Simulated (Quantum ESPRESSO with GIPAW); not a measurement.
# Which form of BN? 15N NMR of its polymorphs

All values are calculated: GIPAW with PBEsol, plane-wave PAW files from pslibrary 1.0.0 recipes, without spin-orbit coupling and without the macroscopic shape term, which differs by a few ppm between crystals (Quantum ESPRESSO with GIPAW, a patched development version). 

Some cells are computed entries of the Materials Project and may be hypothetical forms.

3 structures of BN from crystal databases, some of which may be hypothetical or stable only far from ambient conditions:

| form | space group | atoms in the primitive cell | its edges (Å) | geometry | N sites |
| --- | --- | --- | --- | --- | --- |
| A | F-43m (Qingsongite) | 2 | 2.56, 2.56, 2.56 | as given | bound to B4 (1 atom) |
| B | R3m | 2 | 3.67, 3.67, 3.67 | atoms relaxed | bound to B3 (1 atom) |
| C | Fmm2 | 2 | 4.11, 2.50, 3.71 | atoms relaxed | bound to B3 (1 atom) |

One of them gives these 15N lines:

| σ_iso (ppm) | relative area | span (ppm) |
| --- | --- | --- |
| 193.1 | 1 | 0.0 |

**Question.** Which form is it?

Form A (F-43m). The calculated lines of all forms:

| form | σ_iso (ppm) | relative area | span (ppm) |
| --- | --- | --- | --- |
| A | 193.1 | 1 | 0.0 |
| B | 105.6 | 1 | 225.3 |
| C | 106.0 | 1 | 226.4 |

What tells it apart: from B, the span (0 against 225 ppm); from C, the span (0 against 226 ppm).

Measured cost of this study's runs, whether or not they are used above (PBEsol, BN, 2 atoms, k-mesh 9×9×9, cutoff 55 Ry), on shared hosts:

| program | run | hardware | runs | wall time |
| --- | --- | --- | --- | --- |
| Quantum ESPRESSO's pw.x | SCF | 4 MPI ranks of Arm Neoverse V1 | 2 | 2.2 to 7.5 s each |
| Quantum ESPRESSO's gipaw.x | NMR shieldings | 4 MPI ranks of Arm Neoverse V1 | 2 | 11 to 71 s each |
| Quantum ESPRESSO's pw.x | SCF | 4 MPI ranks of Arm Neoverse V2 | 1 | 6 s |
| Quantum ESPRESSO's gipaw.x | NMR shieldings | 4 MPI ranks of Arm Neoverse V2 | 1 | 47 s |

Each time is that of one step. Some steps read the files of earlier runs, which need not all be listed here.

[Hosts, paths, dates, database ids (printed as entryN), source tags and the programs' standing remarks are cut or masked in the printed files.]

[This study's Quantum ESPRESSO runs used a patched development version (8.0dev).]
